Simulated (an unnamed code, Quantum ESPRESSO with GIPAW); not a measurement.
# Shieldings and field gradients in KCaF3

The task is to compute NMR shifts of KCaF3 site by site and to simulate its spectra.

Program: Quantum ESPRESSO with GIPAW 8.0dev (patched build). Level of theory: DFT, PBEsol, plane-wave PAW (pslibrary 1.0.0 recipes), scalar-relativistic, GIPAW; a patched development version of the program. Results are calculated unless marked as measured.

### 1. Starting point

Symmetry: Pm-3m, No. 221, cubic system. The conventional cell has a = 4.482 Å, b = 4.482 Å, c = 4.482 Å, α = 90.00°, β = 90.00°, γ = 90.00°. Ca has 6 F at 2.24 Å nearest. Nearest to K lie 12 F at 3.17 Å. Nearest to F lie 2 Ca at 2.24 Å and 4 K at 3.17 Å. Farther neighbours and most contacts between anions are not listed.

The cell is a computed entry of the Materials Project; it need not be the form that is stable at ambient conditions.

### 2. The SCF step

GIPAW is a response on top of the ground state, so the wavefunctions come first. Their errors pass straight into the induced current, hence the tight threshold. No empty states are asked for: the response is solved without them. The mesh has a spacing of 0.36 Å⁻¹ at most. The PAW files were made with ld1.x from the pslibrary 1.0.0 recipes, with GIPAW reconstruction switched on (the recipe of F slightly mended, as the packaged one fails to give a sound file).

The input, run_scf.py:

```python
from ase import Atoms
from ase.calculators.espresso import Espresso, EspressoProfile

atoms = Atoms(
    ['Ca', 'K', 'F', 'F', 'F'],
    cell=[
        [4.48172600, 0.00000000, 0.00000000],
        [0.00000000, 4.48172600, 0.00000000],
        [0.00000000, 0.00000000, 4.48172600],
    ],
    scaled_positions=[
        [0.00000000, 0.00000000, 0.00000000],
        [0.50000000, 0.50000000, 0.50000000],
        [0.50000000, 0.00000000, 0.00000000],
        [0.00000000, 0.00000000, 0.50000000],
        [0.00000000, 0.50000000, 0.00000000],
    ],
    pbc=True,
)
atoms.calc = Espresso(
    profile=EspressoProfile(command='mpirun -np 4 pw.x -nk 4', pseudo_dir='./'),
    pseudopotentials={
        'Ca': 'Ca.pbesol-spn-kjpaw_psl.1.0.0-gipaw.UPF',
        'K': 'K.pbesol-spn-kjpaw_psl.1.0.0-gipaw.UPF',
        'F': 'F.pbesol-n-kjpaw_psl.1.0.0-gipaw.UPF',
    },
    input_data={
        'control': {'calculation': 'scf', 'prefix': 'x', 'outdir': './tmp/'},
        'system': {'ecutwfc': 55, 'ecutrho': 330, 'nbnd': 20},
        'electrons': {'conv_thr': 1.0e-10, 'mixing_beta': 0.7, 'electron_maxstep': 100},
    },
    kpts=(4, 4, 4),
    koffset=(0, 0, 0),
)
print('energy', atoms.get_potential_energy(), 'eV')
```

ASE writes espresso.pwi from it and starts pw.x, whose log goes to espresso.pwo.

The input, espresso.pwi:

```
&CONTROL
   calculation      = 'scf'
   outdir           = './tmp/'
   prefix           = 'x'
   pseudo_dir       = './'
/
&SYSTEM
   nbnd             = 20
   ecutwfc          = 55
   ecutrho          = 330
   ntyp             = 3
   nat              = 5
   ibrav            = 0
/
&ELECTRONS
   electron_maxstep = 100
   conv_thr         = 1e-10
   mixing_beta      = 0.7
/
&IONS
/
&CELL
/
&FCP
/
&RISM
/
ATOMIC_SPECIES
Ca 40.078 Ca.pbesol-spn-kjpaw_psl.1.0.0-gipaw.UPF
K 39.0983 K.pbesol-spn-kjpaw_psl.1.0.0-gipaw.UPF
F 18.998403163 F.pbesol-n-kjpaw_psl.1.0.0-gipaw.UPF

K_POINTS automatic
4 4 4  0 0 0

CELL_PARAMETERS angstrom
4.48172600000000 0.00000000000000 0.00000000000000
0.00000000000000 4.48172600000000 0.00000000000000
0.00000000000000 0.00000000000000 4.48172600000000

ATOMIC_POSITIONS angstrom
Ca 0.0000000000 0.0000000000 0.0000000000  
K 2.2408630000 2.2408630000 2.2408630000  
F 2.2408630000 0.0000000000 0.0000000000  
F 0.0000000000 0.0000000000 2.2408630000  
F 0.0000000000 2.2408630000 0.0000000000
```

Run with:

```console
$ python run_scf.py
```

Output:

```text
Warning: card &CELL ignored
Warning: card &FCP ignored
Warning: card &RISM ignored

     using ibrav=0 with symmetry is DISCOURAGED, use correct ibrav instead

     bravais-lattice index     =            0
     lattice parameter (alat)  =       8.4692  a.u.
     unit-cell volume          =     607.4807 (a.u.)^3
     number of atoms/cell      =            5
     number of atomic types    =            3
     number of electrons       =        40.00
     number of Kohn-Sham states=           20
     kinetic-energy cutoff     =      55.0000  Ry
     charge density cutoff     =     330.0000  Ry
     scf convergence threshold =      1.0E-10
     mixing beta               =       0.7000
     number of iterations used =            8  plain     mixing
     Exchange-correlation= SLA-PW-PSX-PSC
                           (   1   4  10   8   0   0   0)
[...]
Ca               10.00    40.07800     Ca( 1.00)
     K                 9.00    39.09830     K ( 1.00)
     F                 7.00    18.99840     F ( 1.00)

     48 Sym. Ops., with inversion, found
[...]
number of k points=    10
[...]
Dense  grid:    61445 G-vectors     FFT dimensions: (  50,  50,  50)

     Smooth grid:    33371 G-vectors     FFT dimensions: (  40,  40,  40)

     Check: negative core charge=   -0.000003

     Initial potential from superposition of free atoms

     starting charge      39.9768, renormalised to      40.0000
     Starting wfcs are   28 randomized atomic wfcs

     Self-consistent Calculation

     iteration #  1     ecut=    55.00 Ry     beta= 0.70
     Davidson diagonalization with overlap
     ethr =  1.00E-02,  avg # of iterations =  1.4

     total energy              =    -419.76969868 Ry
     estimated scf accuracy    <       0.77393047 Ry

     iteration #  2     ecut=    55.00 Ry     beta= 0.70
     Davidson diagonalization with overlap
     ethr =  1.93E-03,  avg # of iterations =  4.9

     total energy              =    -420.03703363 Ry
     estimated scf accuracy    <       1.18394627 Ry

     iteration #  3     ecut=    55.00 Ry     beta= 0.70
     Davidson diagonalization with overlap
     ethr =  1.93E-03,  avg # of iterations =  3.0

     total energy              =    -420.17316562 Ry
     estimated scf accuracy    <       0.05391845 Ry

[...]
total energy              =    -420.24609272 Ry
[...]
iteration # 13     ecut=    55.00 Ry     beta= 0.70
     Davidson diagonalization with overlap
     ethr =  7.31E-12,  avg # of iterations =  4.9

     total energy              =    -420.24609273 Ry
     estimated scf accuracy    <          1.2E-10 Ry

     iteration # 14     ecut=    55.00 Ry     beta= 0.70
     Davidson diagonalization with overlap
     ethr =  2.93E-13,  avg # of iterations =  5.5

     End of self-consistent calculation
     [one-electron energies left out]

!    total energy              =    -420.24609273 Ry
     total all-electron energy =     -3160.112152 Ry
     estimated scf accuracy    <          6.0E-12 Ry

     The total energy is the sum of the following terms:
     one-electron contribution =    -131.82790260 Ry
     hartree contribution      =      85.63051375 Ry
     xc contribution           =     -51.70124505 Ry
     ewald contribution        =    -177.90604907 Ry
     one-center paw contrib.   =    -144.44140976 Ry

     convergence has been achieved in  14 iterations
[...]
JOB DONE.
```

Run time: 26 s. Hardware: 4 MPI ranks of Intel Xeon Platinum 8259CL at 2.50GHz (Skylake/Cascade Lake), shared host; peak memory 0.67 GiB.

It converged in 14 cycles to an estimated accuracy of 6e-12 Ry, on 10 irreducible k-points.

### 3. GIPAW: job nmr

A uniform field breaks periodicity, so gipaw.x applies it as a wave of small q and takes the limit. It solves for the first-order states, builds the induced current and gets the field at each nucleus by Biot–Savart; the PAW spheres add what the smooth waves miss near the nuclei. pawproj makes the reconstruction use the PAW data sets' own projectors.

The input, nmr.in:

```
&inputgipaw
  job = 'nmr'
  prefix = 'x'
  tmp_dir = './tmp/'
  restart_mode = 'from_scratch'
  verbosity = 'low'
  q_gipaw = 0.01
  spline_ps = .true.
  conv_threshold = 1.0d-11
  use_nmr_macroscopic_shape = .false.
  pawproj(1) = .true.
  pawproj(2) = .true.
  pawproj(3) = .true.
/
```

Run with:

```console
$ mpirun -np 4 gipaw.x -in nmr.in > nmr.out
```

Output:

```text
[banner, memory and clock lines left out]
[a note of our patched build left out]

     Parallelizing q-star over 1 images

     IMPORTANT: XC functional enforced from input :
     Exchange-correlation= PBESOL
                           (   1   4  10   8   0   0   0)
     Any further DFT definition will be discarded
     Please, verify this is what you really want

     Check: negative core charge=   -0.000003
[...]
projs nearly linearly dependent: l=0  n1,n2= 1, 2  s=  0.99168239
[...]
projs nearly linearly dependent: l=0  n1,n2= 1, 2  s=  0.99583929
[...]
alpha_pv=     70.6318 eV

     spline_ps is .false., expect some extrapolation errors

     q-space interpolation up to    66.00 Rydberg

     GIPAW job: nmr
     NMR macroscopic correction: no
[...]
Computing the magnetic susceptibility     isolve=0    ethr=  0.1000E-10
     Starting from scratch
     k-point #    1 of    10      pool #  1    cpu time:       2.3
[...]
End of magnetic susceptibility calculation

     f-sum rule (1st term):
           -37.1287          0.0000          0.0000
             0.0000        -37.1287          0.0000
             0.0000          0.0000        -37.1287

     f-sum rule (2nd term):
            -1.4622          0.0000          0.0000
             0.0000         -1.4622          0.0000
             0.0000          0.0000         -1.4622

     f-sum rule (should be   -38.5797):
           -38.5910          0.0000          0.0000
             0.0000        -38.5910          0.0000
             0.0000          0.0000        -38.5910

[... susceptibilities left out ...]
     Contributions to the NMR chemical shifts: -------------------------------

     Macroscopic shape contribution in ppm:                    0.00
             0.0000          0.0000          0.0000
             0.0000          0.0000          0.0000
             0.0000          0.0000          0.0000

     Core contribution in ppm:

     Atom  1  Ca  pos: (  0.000000  0.000000  0.000000)  core sigma:        1264.01
     Atom  2  K   pos: (  0.500000  0.500000  0.500000)  core sigma:        1192.38
     Atom  3  F   pos: (  0.500000  0.000000  0.000000)  core sigma:         305.83
     Atom  4  F   pos: (  0.000000  0.000000  0.500000)  core sigma:         305.83
     Atom  5  F   pos: (  0.000000  0.500000  0.000000)  core sigma:         305.83

     Bare contribution in ppm:

     Atom  1  Ca  pos: (  0.000000  0.000000  0.000000)  bare sigma:         100.59
[...]
Atom  2  K   pos: (  0.500000  0.500000  0.500000)  bare sigma:         127.65
[...]
Atom  3  F   pos: (  0.500000  0.000000  0.000000)  bare sigma:          80.85
[...]
Atom  4  F   pos: (  0.000000  0.000000  0.500000)  bare sigma:          80.85
[...]
Atom  5  F   pos: (  0.000000  0.500000  0.000000)  bare sigma:          80.85
[...]
Diamagnetic contribution in ppm:

     Atom  1  Ca  pos: (  0.000000  0.000000  0.000000)  dia sigma:          -3.44
[...]
Atom  2  K   pos: (  0.500000  0.500000  0.500000)  dia sigma:          -3.50
[...]
Atom  3  F   pos: (  0.500000  0.000000  0.000000)  dia sigma:          43.05
[...]
Atom  4  F   pos: (  0.000000  0.000000  0.500000)  dia sigma:          43.05
[...]
Atom  5  F   pos: (  0.000000  0.500000  0.000000)  dia sigma:          43.05
[...]
Paramagnetic contribution in ppm:

     Atom  1  Ca  pos: (  0.000000  0.000000  0.000000)  para sigma:        -531.22
[...]
Atom  2  K   pos: (  0.500000  0.500000  0.500000)  para sigma:        -174.86
[...]
Atom  3  F   pos: (  0.500000  0.000000  0.000000)  para sigma:         130.68
[...]
Atom  4  F   pos: (  0.000000  0.000000  0.500000)  para sigma:         130.68
[...]
Atom  5  F   pos: (  0.000000  0.500000  0.000000)  para sigma:         130.68
[...]
Paramagnetic US occ-occ contribution in ppm:

     Atom  1  Ca  pos: (  0.000000  0.000000  0.000000)  para_oo sigma:          -4.54
[...]
Atom  2  K   pos: (  0.500000  0.500000  0.500000)  para_oo sigma:          -0.32
[...]
Atom  3  F   pos: (  0.500000  0.000000  0.000000)  para_oo sigma:           1.21
[...]
Atom  4  F   pos: (  0.000000  0.000000  0.500000)  para_oo sigma:           1.21
[...]
Atom  5  F   pos: (  0.000000  0.500000  0.000000)  para_oo sigma:           1.21
[...]
Paramagnetic US L_R Q_R contribution in ppm:

     Atom  1  Ca  pos: (  0.000000  0.000000  0.000000)  para_lq sigma:         258.37
[...]
Atom  2  K   pos: (  0.500000  0.500000  0.500000)  para_lq sigma:         104.80
[...]
Atom  3  F   pos: (  0.500000  0.000000  0.000000)  para_lq sigma:        -318.58
[...]
Atom  4  F   pos: (  0.000000  0.000000  0.500000)  para_lq sigma:        -318.58
[...]
Atom  5  F   pos: (  0.000000  0.500000  0.000000)  para_lq sigma:        -318.58
[...]
Total NMR chemical shifts in ppm: ---------------------------------------
     (adopting the Simpson convention for anisotropy and asymmetry)-----------

     Atom  1  Ca  pos: (  0.000000  0.000000  0.000000)  Total sigma:        1083.78
          1083.7759          0.0000          0.0000
             0.0000       1083.7759         -0.0000
            -0.0000          0.0000       1083.7759

     Ca      1    anisotropy:     -0.00    eta:    0.0000
[...]
Atom  2  K   pos: (  0.500000  0.500000  0.500000)  Total sigma:        1246.14
          1246.1413          0.0000         -0.0000
             0.0000       1246.1413          0.0000
             0.0000          0.0000       1246.1413

     K       2    anisotropy:      0.00    eta:    0.0000
[...]
Atom  3  F   pos: (  0.500000  0.000000  0.000000)  Total sigma:         243.03
           384.1614         -0.0000         -0.0000
             0.0000        172.4660          0.0000
             0.0000          0.0000        172.4660

     F       3    anisotropy:    211.70    eta:    0.0000
[...]
Atom  4  F   pos: (  0.000000  0.000000  0.500000)  Total sigma:         243.03
[... its tensor is left out ...]
     Atom  5  F   pos: (  0.000000  0.500000  0.000000)  Total sigma:         243.03
[... its tensor is left out ...]
```

Elapsed: 87 s, on 4 MPI ranks; peak memory 0.4 GiB; 5.8 min of CPU time.

The f-sum rule is met to 0.011 of 38.6 (0.03 %). Converged shieldings require that this miss be small, but a small miss does not prove them.

From the symmetric part of each tensor, with principal values σ11 ≤ σ22 ≤ σ33: σ_iso is their mean, the span is σ33 − σ11 and the skew 3(σ_iso − σ22)/span. (gipaw.x prints an anisotropy in another convention.)

```tsv
site	atom no.	atoms in cell	σ_iso (ppm)	span (ppm)	skew
Ca	1	1	1084	0	-
K	2	1	1246.1	0.0	-
F	3	3	243.0	211.7	1.00
```

The macroscopic shape term is switched off. For a spherical sample the valence susceptibility of this run would add about 7 ppm to every site, a rough estimate, since the susceptibility converges slowly and lacks part of the PAW terms. Differences within the crystal don't depend on it, but shieldings of different compounds can't be compared to better than a few ppm without it.

Ca and K sit on cubic site symmetry, where the tensor must be isotropic. An axis of order three or more runs through F, so two principal values coincide and the skew is ±1. In this run the largest span is that of F (site symmetry 4/mmm), with principal values 172.5, 172.5 and 384.2 ppm.

The quadrupolar nuclei (43Ca and 39K) sit on sites where the field gradient vanishes by symmetry, so they have no quadrupolar coupling.

[end of part 1 of 2]

[Banner, clock, file and message-heading lines were taken out of the pw.x and gipaw.x logs.]

[Logs are printed without paths, hosts, clocks, repeated set-up lines and the standing remarks that a program may print on its own settings, such as how far it seeks lower states.]

[Hosts, paths, dates, database ids (printed as entryN), source tags and the programs' standing remarks are cut or masked in the printed files.]

[Where no reference line passes its bar on scatter, no shift is given, so a measured shift of this compound may stand uncompared.]
